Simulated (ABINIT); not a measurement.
# Quasiparticle gap of BeSe (F-43m) in ABINIT, part 2 of 3

Aim: the G0W0 gap of BeSe (F-43m) on PBE, step by step.

ABINIT 10.8.3; PBE and many-body steps on it, plane waves. Known limits of the many-body steps: not at the basis limit; no spin-orbit coupling; coarse k mesh.

So far. Step 2 (Ground state): The gap is indirect, with the least direct gap 2.16 eV higher.

The database entry behind the starting cell differs from later determinations by our own check (about 1.3 % short), so it need not match the best structure at ambient conditions.

**3. Bands along the symmetry lines**

Level of this step: DFT, PBE, plane waves, norm-conserving pseudopotentials (ABINIT).

Levels along a band path, at the cheap level, show where the edges lie and whether the meshes to come will hold them.

run.abi reads:

```
acell 3*1.0 Angstrom
rprim 
  0.000000000000 2.535000000000 2.535000000000
  2.535000000000 -0.000000000000 2.535000000000
  2.535000000000 2.535000000000 -0.000000000000
ntypat 2
znucl 4 34
natom 2
typat 1 2
xred 
  0.000000000000 0.000000000000 0.000000000000
  0.250000000000 0.250000000000 0.250000000000
pp_dirpath "pseudos"
pseudos "Be.upf, Se.upf"
ecut 49
iscf -2
irdden 1
kptopt 0
nkpt 50
kpt 
  0.00000000 0.00000000 0.00000000
  -0.06250000 -0.06250000 0.00000000
  -0.12500000 -0.12500000 0.00000000
  -0.18750000 -0.18750000 0.00000000
  -0.25000000 -0.25000000 0.00000000
  -0.31250000 -0.31250000 0.00000000
  -0.37500000 -0.37500000 0.00000000
  -0.43750000 -0.43750000 0.00000000
  -0.50000000 -0.50000000 0.00000000
  -0.48437500 -0.48437500 0.03125000
  -0.46875000 -0.46875000 0.06250000
  -0.45312500 -0.45312500 0.09375000
  -0.43750000 -0.43750000 0.12500000
  -0.42187500 -0.42187500 0.15625000
  -0.40625000 -0.40625000 0.18750000
  -0.39062500 -0.39062500 0.21875000
  -0.37500000 -0.37500000 0.25000000
  -0.37500000 0.00000000 0.37500000
  -0.32812500 0.00000000 0.32812500
  -0.28125000 0.00000000 0.28125000
  -0.23437500 0.00000000 0.23437500
  -0.18750000 0.00000000 0.18750000
  -0.14062500 0.00000000 0.14062500
  -0.09375000 0.00000000 0.09375000
  -0.04687500 0.00000000 0.04687500
  0.00000000 0.00000000 0.00000000
  0.00000000 0.00000000 0.06250000
  0.00000000 0.00000000 0.12500000
  0.00000000 0.00000000 0.18750000
  0.00000000 0.00000000 0.25000000
  0.00000000 0.00000000 0.31250000
  0.00000000 0.00000000 0.37500000
  0.00000000 0.00000000 0.43750000
  0.00000000 0.00000000 0.50000000
  -0.06250000 -0.03125000 0.46875000
  -0.12500000 -0.06250000 0.43750000
  -0.18750000 -0.09375000 0.40625000
  -0.25000000 -0.12500000 0.37500000
  -0.31250000 -0.15625000 0.34375000
  -0.37500000 -0.18750000 0.31250000
  -0.43750000 -0.21875000 0.28125000
  -0.50000000 -0.25000000 0.25000000
  -0.50000000 -0.28125000 0.21875000
  -0.50000000 -0.31250000 0.18750000
  -0.50000000 -0.34375000 0.15625000
  -0.50000000 -0.37500000 0.12500000
  -0.50000000 -0.40625000 0.09375000
  -0.50000000 -0.43750000 0.06250000
  -0.50000000 -0.46875000 0.03125000
  -0.50000000 -0.50000000 0.00000000
istwfk *1
nband 21
nbdbuf 2
tolwfr 1e-08
nstep 40
prtwf 0
prtvol 0
indata_prefix "in"
outdata_prefix "out"
tmpdata_prefix "tmp"
```

On the command line:

```bash
$ OMP_NUM_THREADS=1 mpirun -n 4 abinit run.abi > log
```

Numbers of over 12 decimals in the logs are rounded to 6 here.

The log of the run:

```text
.Version 10.8.3 of ABINIT. v10.8.2 released Aug 2026.

 Symmetries : space group F-4 3 m (#216); Bravais cF (face-center cubic)
[... echo of the input left out ...]
== DATASET  1 ==================================================================
-   mpi_nproc: 4, omp_nthreads: 1 (-1 if OMP is not activated)

--- !DatasetInfo
iteration_state: {dtset: 1, }
dimensions: {natom: 2, nkpt: 50, mband: 21, nsppol: 1, nspinor: 1, nspden: 1, mpw: 3647, }
cutoff_energies: {ecut:  49.0, pawecutdg:  -1.0, }
electrons: {nelect:   2.80000000E+01, charge:   0.00000000E+00, occopt:   1.00000000E+00, tsmear:   1.00000000E-02, }

 Real(R)+Recip(G) space primitive vectors, cartesian coordinates (Bohr,Bohr^-1):
 R(1)=  0.0000000  4.7904557  4.7904557  G(1)= -0.1043742  0.1043742  0.1043742
 R(2)=  4.7904557  0.0000000  4.7904557  G(2)=  0.1043742 -0.1043742  0.1043742
 R(3)=  4.7904557  4.7904557  0.0000000  G(3)=  0.1043742  0.1043742 -0.1043742
 Unit cell volume ucvol=  2.1986722E+02 bohr^3
 Angles (23,13,12)=  6.00000000E+01  6.00000000E+01  6.00000000E+01 degrees

 getcut: wavevector=  0.0000  0.0000  0.0000  ngfft=  45  45  45
         ecut(hartree)=     49.000   => boxcut(ratio)=   2.06109

--- Pseudopotential description ------------------------------------------------
- Be Generated using ONCVPSP code by D. R. Hamann
-  4.00000   4.00000  171031                  znucl, zion, pspdat
12 -101130 1 -1 1358                          pspcod,pspxc,lmax,lloc,mmax
     nproj     2     2     0
  pspatm : epsatm=    2.91734590
         --- l  ekb(1:nproj) -->
             0   -8.382943   -2.922558
             1   -3.167566   -0.761548
 pspatm: atomic psp has been read  and splines computed

- Se Generated using ONCVPSP code by D. R. Hamann
- 34.00000  24.00000  171031                  znucl, zion, pspdat
12 -101130 2 -1 1214                          pspcod,pspxc,lmax,lloc,mmax
     nproj     2     2     2
  pspatm : epsatm=   25.39064422
         --- l  ekb(1:nproj) -->
             0    3.556845   -2.828139
[...]
pspatm: atomic psp has been read  and splines computed

--------------------------------------------------------------------------------

================================================================================
 prteigrs : about to open file out_EIG
 Non-SCF case, kpt    1 (  0.00000  0.00000  0.00000), residuals and eigenvalues=
  4.50E-09  1.76E-09  1.90E-09  2.33E-09  7.10E-09  2.15E-09  3.06E-09  6.69E-09
  1.36E-09  6.72E-09  3.47E-09  4.64E-09  1.04E-09  3.58E-09  6.46E-09  5.70E-09
  2.88E-09  9.47E-09  8.23E-09  5.50E-09  2.69E-07
 -7.4218E+00 -5.1978E+00 -5.1978E+00 -5.1978E+00 -3.4692E+00 -1.5298E+00
 -1.5298E+00 -1.5298E+00 -1.5296E+00 -1.5296E+00 -3.2801E-01  1.8979E-01
  1.8979E-01  1.8979E-01  3.6244E-01  3.7427E-01  3.7427E-01  3.7427E-01
[...]
Non-SCF case, kpt    3 ( -0.12500 -0.12500  0.00000), residuals and eigenvalues=
[...]
8.91E-09  1.77E-09  2.62E-09  3.83E-07  1.41E-06
[...]
Non-SCF case, kpt   49 ( -0.50000 -0.46875  0.03125), residuals and eigenvalues=
[...]
Non-SCF case, kpt   50 ( -0.50000 -0.50000  0.00000), residuals and eigenvalues=
[...]
-1.5297E+00 -1.5297E+00 -1.5296E+00 -1.5295E+00 -2.5626E-01 -5.0840E-03
  8.6453E-02  8.6453E-02  2.8298E-01  3.4396E-01  6.3437E-01  6.3437E-01
[...]
--- !ResultsGS
iteration_state: {dtset: 1, }
comment   : Summary of ground state results
lattice_vectors:
- [  0.0000000,   4.7904557,   4.7904557, ]
- [  4.7904557,  -0.0000000,   4.7904557, ]
- [  4.7904557,   4.7904557,  -0.0000000, ]
lattice_lengths: [   6.77473,    6.77473,    6.77473, ]
lattice_angles: [ 60.000,  60.000,  60.000, ] # degrees, (23, 13, 12)
lattice_volume:   2.1986722E+02
convergence: {deltae:  0.000E+00, res2:  0.000E+00, residm:  9.997E-09, diffor:  0.000E+00, }
etotal    :  -3.52455887E+02
entropy   :   0.00000000E+00
fermie    :   1.89790472E-01
cartesian_stress_tensor: null
pressure_GPa: null
xred      :
- [  0.0000E+00,   0.0000E+00,   0.0000E+00, Be]
- [  2.5000E-01,   2.5000E-01,   2.5000E-01, Se]
cartesian_forces: null
force_length_stats: {min: null, max: null, mean: null, }

 Integrated electronic density in atomic spheres:
 ------------------------------------------------
 Atom  Sphere_radius  Integrated_density
[...]
================================================================================

 ----iterations are completed or convergence reached----

 Mean square residual over all n,k,spin=   44.065E-10; max=  99.968E-10
 reduced coordinates (array xred) for    2 atoms
       0.000000000000      0.000000000000      0.000000000000
       0.250000000000      0.250000000000      0.250000000000

 cartesian coordinates (angstrom) at end:
    1      0.000000     0.000000     0.000000
    2      1.267500     1.267500     1.267500
 length scales=  1.889726125908  1.889726125908  1.889726125908 bohr
              =  1.000000000000  1.000000000000  1.000000000000 angstroms
 prteigrs : about to open file out_EIG
 Eigenvalues (hartree) for nkpt=  50  k points:
 kpt#   1, nband= 21, wtk=  1.00000, kpt=  0.0000  0.0000  0.0000 (reduced coord)
[...]
kpt#   2, nband= 21, wtk=  1.00000, kpt= -0.0625 -0.0625  0.0000 (reduced coord)
[...]
kpt#   3, nband= 21, wtk=  1.00000, kpt= -0.1250 -0.1250  0.0000 (reduced coord)
[...]
kpt#  49, nband= 21, wtk=  1.00000, kpt= -0.5000 -0.4687  0.0313 (reduced coord)
[...]
0.63011    0.63165    0.74157    0.74220    0.79659
 kpt#  50, nband= 21, wtk=  1.00000, kpt= -0.5000 -0.5000  0.0000 (reduced coord)
  -7.42179   -5.19777   -5.19777   -5.19777   -3.46920   -1.52983   -1.52974   -1.52974
  -1.52959   -1.52954   -0.25626   -0.00508    0.08645    0.08645    0.28298    0.34396
   0.63437    0.63437    0.74849    0.74958    0.80466

== END DATASET(S) ==============================================================
================================================================================

 -outvars: echo values of variables after computation  --------
            nband          21
             nkpt          50
          spgroup         216
 [... the other variables as echoed above ...]

 Calculation completed.
```

It took 22 s on 4 MPI ranks of Intel Xeon Platinum 8259CL at 2.50GHz (Skylake/Cascade Lake), shared host; peak memory 0.35 GiB.

This step gave:

```yaml
gap: 2.536 eV
k_of_the_valence_top: 0, 0, 0
k_of_the_conduction_bottom: -0.5, -0.5, 0
least_direct_gap: 4.698 eV
```

The gap is 2.536 eV, as in the run before at this level.

The electronic bands at the labelled points (eV, zero at the top of the highest filled band):

| point | band 11 | band 12 | band 13 | band 14 | band 15 | band 16 | band 17 | band 18 |
| --- | --- | --- | --- | --- | --- | --- | --- | --- |
| Γ | -14.09 | 0.00 | 0.00 | 0.00 | 4.70 | 5.02 | 5.02 | 5.02 |
| halfway | -13.28 | -3.03 | -1.75 | -1.75 | 3.74 | 5.88 | 8.19 | 8.19 |
| X | -12.14 | -5.30 | -2.81 | -2.81 | 2.54 | 4.20 | 12.10 | 12.10 |
| halfway | -12.13 | -5.18 | -3.38 | -2.69 | 3.04 | 4.85 | 11.39 | 11.53 |
| U | -12.15 | -4.85 | -4.26 | -2.35 | 3.72 | 6.92 | 9.95 | 10.39 |
| jump to K | -12.15 | -4.85 | -4.26 | -2.35 | 3.72 | 6.92 | 9.95 | 10.39 |
| halfway | -13.21 | -3.79 | -2.32 | -0.66 | 5.47 | 6.23 | 6.70 | 8.00 |
| Γ | -14.09 | 0.00 | 0.00 | 0.00 | 4.70 | 5.02 | 5.02 | 5.02 |
| halfway | -13.48 | -3.55 | -0.67 | -0.67 | 4.63 | 5.96 | 5.96 | 8.65 |
| L | -12.64 | -5.99 | -1.14 | -1.14 | 4.50 | 5.99 | 5.99 | 10.14 |
| halfway | -12.39 | -5.47 | -3.00 | -1.99 | 5.51 | 5.84 | 8.55 | 9.92 |
| W | -12.10 | -4.58 | -4.04 | -3.50 | 6.20 | 7.30 | 7.40 | 8.29 |
| halfway | -12.12 | -5.06 | -3.32 | -3.19 | 3.79 | 5.26 | 10.28 | 10.81 |
| X | -12.14 | -5.30 | -2.81 | -2.81 | 2.54 | 4.20 | 12.10 | 12.10 |

The electronic bands as a text plot (rows in eV, shown from -8.0 to 8.5 only):

```
    8.2 |     ++            +++++                        ++
    7.5 |                   ++++ ++        +         +    ++
    6.8 |    +            +   +++  ++               +    + +
    6.1 |  +++++         +      +++      ++ +++++++++ +++++ +
    5.4 | +     ++      +     ++++++++  ++++         +++   + +
    4.7 |++++     +    +    ++     ++++++++++++++++++       + ++
    4.1 |    +++   ++++   ++                                 +  +
    3.4 |       ++     +++                                    +
    2.7 |         +++++                                        ++
    2.0 |
    1.3 |
    0.6 |
   -0.1 |**                      **********
   -0.8 |  **                 ***  ***     *****
   -1.5 |  *****            **   ****    **     ******
   -2.1 |    *  **       ***    *          *        ****
   -2.8 |     **  *******     ** **                   * *     ***
   -3.5 |              **   **  *           *          * *****
   -4.2 |       **       ***  **             **         ****
   -4.9 |         ***  *******                         *********
   -5.6 |            **                        **   ***         *
   -6.3 |                                        ***
   -7.0 |
   -7.7 |
         Γ           X  U|K            Γ         L        W     X
```

**4. Empty states on the mesh, 4×4×4 mesh, 48 bands**

The sums over transitions need many empty states on a uniform mesh; this step solves for them.

run.abi reads:

```
acell 3*1.0 Angstrom
rprim 
  0.000000000000 2.535000000000 2.535000000000
  2.535000000000 -0.000000000000 2.535000000000
  2.535000000000 2.535000000000 -0.000000000000
ntypat 2
znucl 4 34
natom 2
typat 1 2
xred 
  0.000000000000 0.000000000000 0.000000000000
  0.250000000000 0.250000000000 0.250000000000
pp_dirpath "pseudos"
pseudos "Be.upf, Se.upf"
ecut 49
ngkpt 4 4 4
nshiftk 1
shiftk 0 0 0
kptopt 1
chksymbreak 0
iscf -2
irdden 1
istwfk *1
nband 48
nbdbuf 4
tolwfr 1e-09
nstep 60
prtvol 0
indata_prefix "in"
outdata_prefix "out"
tmpdata_prefix "tmp"
```

The log of the run:

```text
.Version 10.8.3 of ABINIT. v10.8.2 released Aug 2026.

 Symmetries : space group F-4 3 m (#216); Bravais cF (face-center cubic)
[... echo of the input left out ...]
== DATASET  1 ==================================================================
-   mpi_nproc: 4, omp_nthreads: 1 (-1 if OMP is not activated)

--- !DatasetInfo
iteration_state: {dtset: 1, }
dimensions: {natom: 2, nkpt: 8, mband: 48, nsppol: 1, nspinor: 1, nspden: 1, mpw: 3647, }
cutoff_energies: {ecut:  49.0, pawecutdg:  -1.0, }
electrons: {nelect:   2.80000000E+01, charge:   0.00000000E+00, occopt:   1.00000000E+00, tsmear:   1.00000000E-02, }

 Real(R)+Recip(G) space primitive vectors, cartesian coordinates (Bohr,Bohr^-1):
 R(1)=  0.0000000  4.7904557  4.7904557  G(1)= -0.1043742  0.1043742  0.1043742
 R(2)=  4.7904557  0.0000000  4.7904557  G(2)=  0.1043742 -0.1043742  0.1043742
 R(3)=  4.7904557  4.7904557  0.0000000  G(3)=  0.1043742  0.1043742 -0.1043742
 Unit cell volume ucvol=  2.1986722E+02 bohr^3
 Angles (23,13,12)=  6.00000000E+01  6.00000000E+01  6.00000000E+01 degrees

 getcut: wavevector=  0.0000  0.0000  0.0000  ngfft=  45  45  45
         ecut(hartree)=     49.000   => boxcut(ratio)=   2.06109

--- Pseudopotential description ------------------------------------------------
- Be Generated using ONCVPSP code by D. R. Hamann
-  4.00000   4.00000  171031                  znucl, zion, pspdat
12 -101130 1 -1 1358                          pspcod,pspxc,lmax,lloc,mmax
     nproj     2     2     0
  pspatm : epsatm=    2.91734590
         --- l  ekb(1:nproj) -->
             0   -8.382943   -2.922558
             1   -3.167566   -0.761548
 pspatm: atomic psp has been read  and splines computed

- Se Generated using ONCVPSP code by D. R. Hamann
- 34.00000  24.00000  171031                  znucl, zion, pspdat
12 -101130 2 -1 1214                          pspcod,pspxc,lmax,lloc,mmax
     nproj     2     2     2
  pspatm : epsatm=   25.39064422
         --- l  ekb(1:nproj) -->
             0    3.556845   -2.828139
[...]
pspatm: atomic psp has been read  and splines computed

--------------------------------------------------------------------------------

================================================================================
 prteigrs : about to open file out_EIG
 Non-SCF case, kpt    1 (  0.00000  0.00000  0.00000), residuals and eigenvalues=
  2.32E-10  1.01E-10  7.69E-11  9.44E-11  5.22E-10  1.09E-10  1.12E-10  9.62E-11
  7.67E-11  1.21E-10  4.97E-10  3.24E-10  1.32E-10  3.92E-10  3.57E-10  2.23E-10
  1.08E-10  1.36E-10  2.89E-10  8.70E-11  5.11E-10  8.71E-10  1.01E-10  2.30E-10
[...]
-7.4218E+00 -5.1978E+00 -5.1978E+00 -5.1978E+00 -3.4692E+00 -1.5298E+00
 -1.5298E+00 -1.5298E+00 -1.5296E+00 -1.5296E+00 -3.2801E-01  1.8979E-01
  1.8979E-01  1.8979E-01  3.6244E-01  3.7427E-01  3.7427E-01  3.7427E-01
[...]
1.8429E+00  1.8779E+00  1.8779E+00  1.8779E+00  1.9990E+00  1.9990E+00
  1.9990E+00  2.0462E+00  2.0462E+00  2.0745E+00  2.0745E+00  2.0746E+00
 prteigrs : prtvol=0 or 1, do not print more k-points.

--- !ResultsGS
iteration_state: {dtset: 1, }
comment   : Summary of ground state results
lattice_vectors:
- [  0.0000000,   4.7904557,   4.7904557, ]
- [  4.7904557,  -0.0000000,   4.7904557, ]
- [  4.7904557,   4.7904557,  -0.0000000, ]
lattice_lengths: [   6.77473,    6.77473,    6.77473, ]
lattice_angles: [ 60.000,  60.000,  60.000, ] # degrees, (23, 13, 12)
lattice_volume:   2.1986722E+02
convergence: {deltae:  0.000E+00, res2:  0.000E+00, residm:  9.899E-10, diffor:  0.000E+00, }
etotal    :  -3.52455887E+02
entropy   :   0.00000000E+00
fermie    :   1.89790472E-01
cartesian_stress_tensor: null
pressure_GPa: null
xred      :
- [  0.0000E+00,   0.0000E+00,   0.0000E+00, Be]
- [  2.5000E-01,   2.5000E-01,   2.5000E-01, Se]
cartesian_forces: null
force_length_stats: {min: null, max: null, mean: null, }

 Integrated electronic density in atomic spheres:
 ------------------------------------------------
 Atom  Sphere_radius  Integrated_density
[...]
================================================================================

 ----iterations are completed or convergence reached----

 Mean square residual over all n,k,spin=   40.709E-11; max=  98.989E-11
 reduced coordinates (array xred) for    2 atoms
       0.000000000000      0.000000000000      0.000000000000
       0.250000000000      0.250000000000      0.250000000000

 cartesian coordinates (angstrom) at end:
    1      0.000000     0.000000     0.000000
    2      1.267500     1.267500     1.267500
 length scales=  1.889726125908  1.889726125908  1.889726125908 bohr
              =  1.000000000000  1.000000000000  1.000000000000 angstroms
 prteigrs : about to open file out_EIG
 Eigenvalues (hartree) for nkpt=   8  k points:
 kpt#   1, nband= 48, wtk=  0.01563, kpt=  0.0000  0.0000  0.0000 (reduced coord)
[...]
1.47418    1.47418    1.47748    1.47748    1.84288    1.87792    1.87792    1.87792
   1.99898    1.99898    1.99898    2.04615    2.04616    2.07445    2.07445    2.07462
 prteigrs : prtvol=0 or 1, do not print more k-points.

== END DATASET(S) ==============================================================
================================================================================

 -outvars: echo values of variables after computation  --------
            nband          48
             nkpt           8
          spgroup         216
 [... the other variables as echoed above ...]

 Calculation completed.
```

Wall time 12 s (4 MPI ranks); peak memory 0.32 GiB; 47 s of CPU time.

Numbers from this step:

| Quantity | Value |
| --- | --- |
| gap | 2.536 eV |
| k of the valence top | 0, 0, 0 |
| k of the conduction bottom | 0.5, 0.5, 0 |
| least direct gap | 4.698 eV |
| k points computed | 8 |
| lowest point of the top converged band, above the valence top | 44.70 eV |

On this mesh the gap is 2.536 eV.

[end of part 2 of 3]

[Paths, hosts, dates, memory and timing lines, banners, echoed tables and standing remarks are left out of the program output.]

[Logs are printed without paths, hosts, clocks, repeated set-up lines and the standing remarks that a program may print on its own settings, such as how far it seeks lower states.]

[Runs of the session that timed out or met a known fault of the program may be left out.]

[Hosts, paths, dates, database ids (printed as entryN), source tags and the programs' standing remarks are cut or masked in the printed files.]

[G0W0 gaps are taken among the corrected bands and points alone; a level outside them can change the order at an edge.]

[Where the unnamed code stands beside ABINIT at settings called matched, ABINIT's density can come from a denser mesh and the files from another edition; pairs whose starting gaps differed by over 0.03 eV were left out, so agreement reads better than it is.]
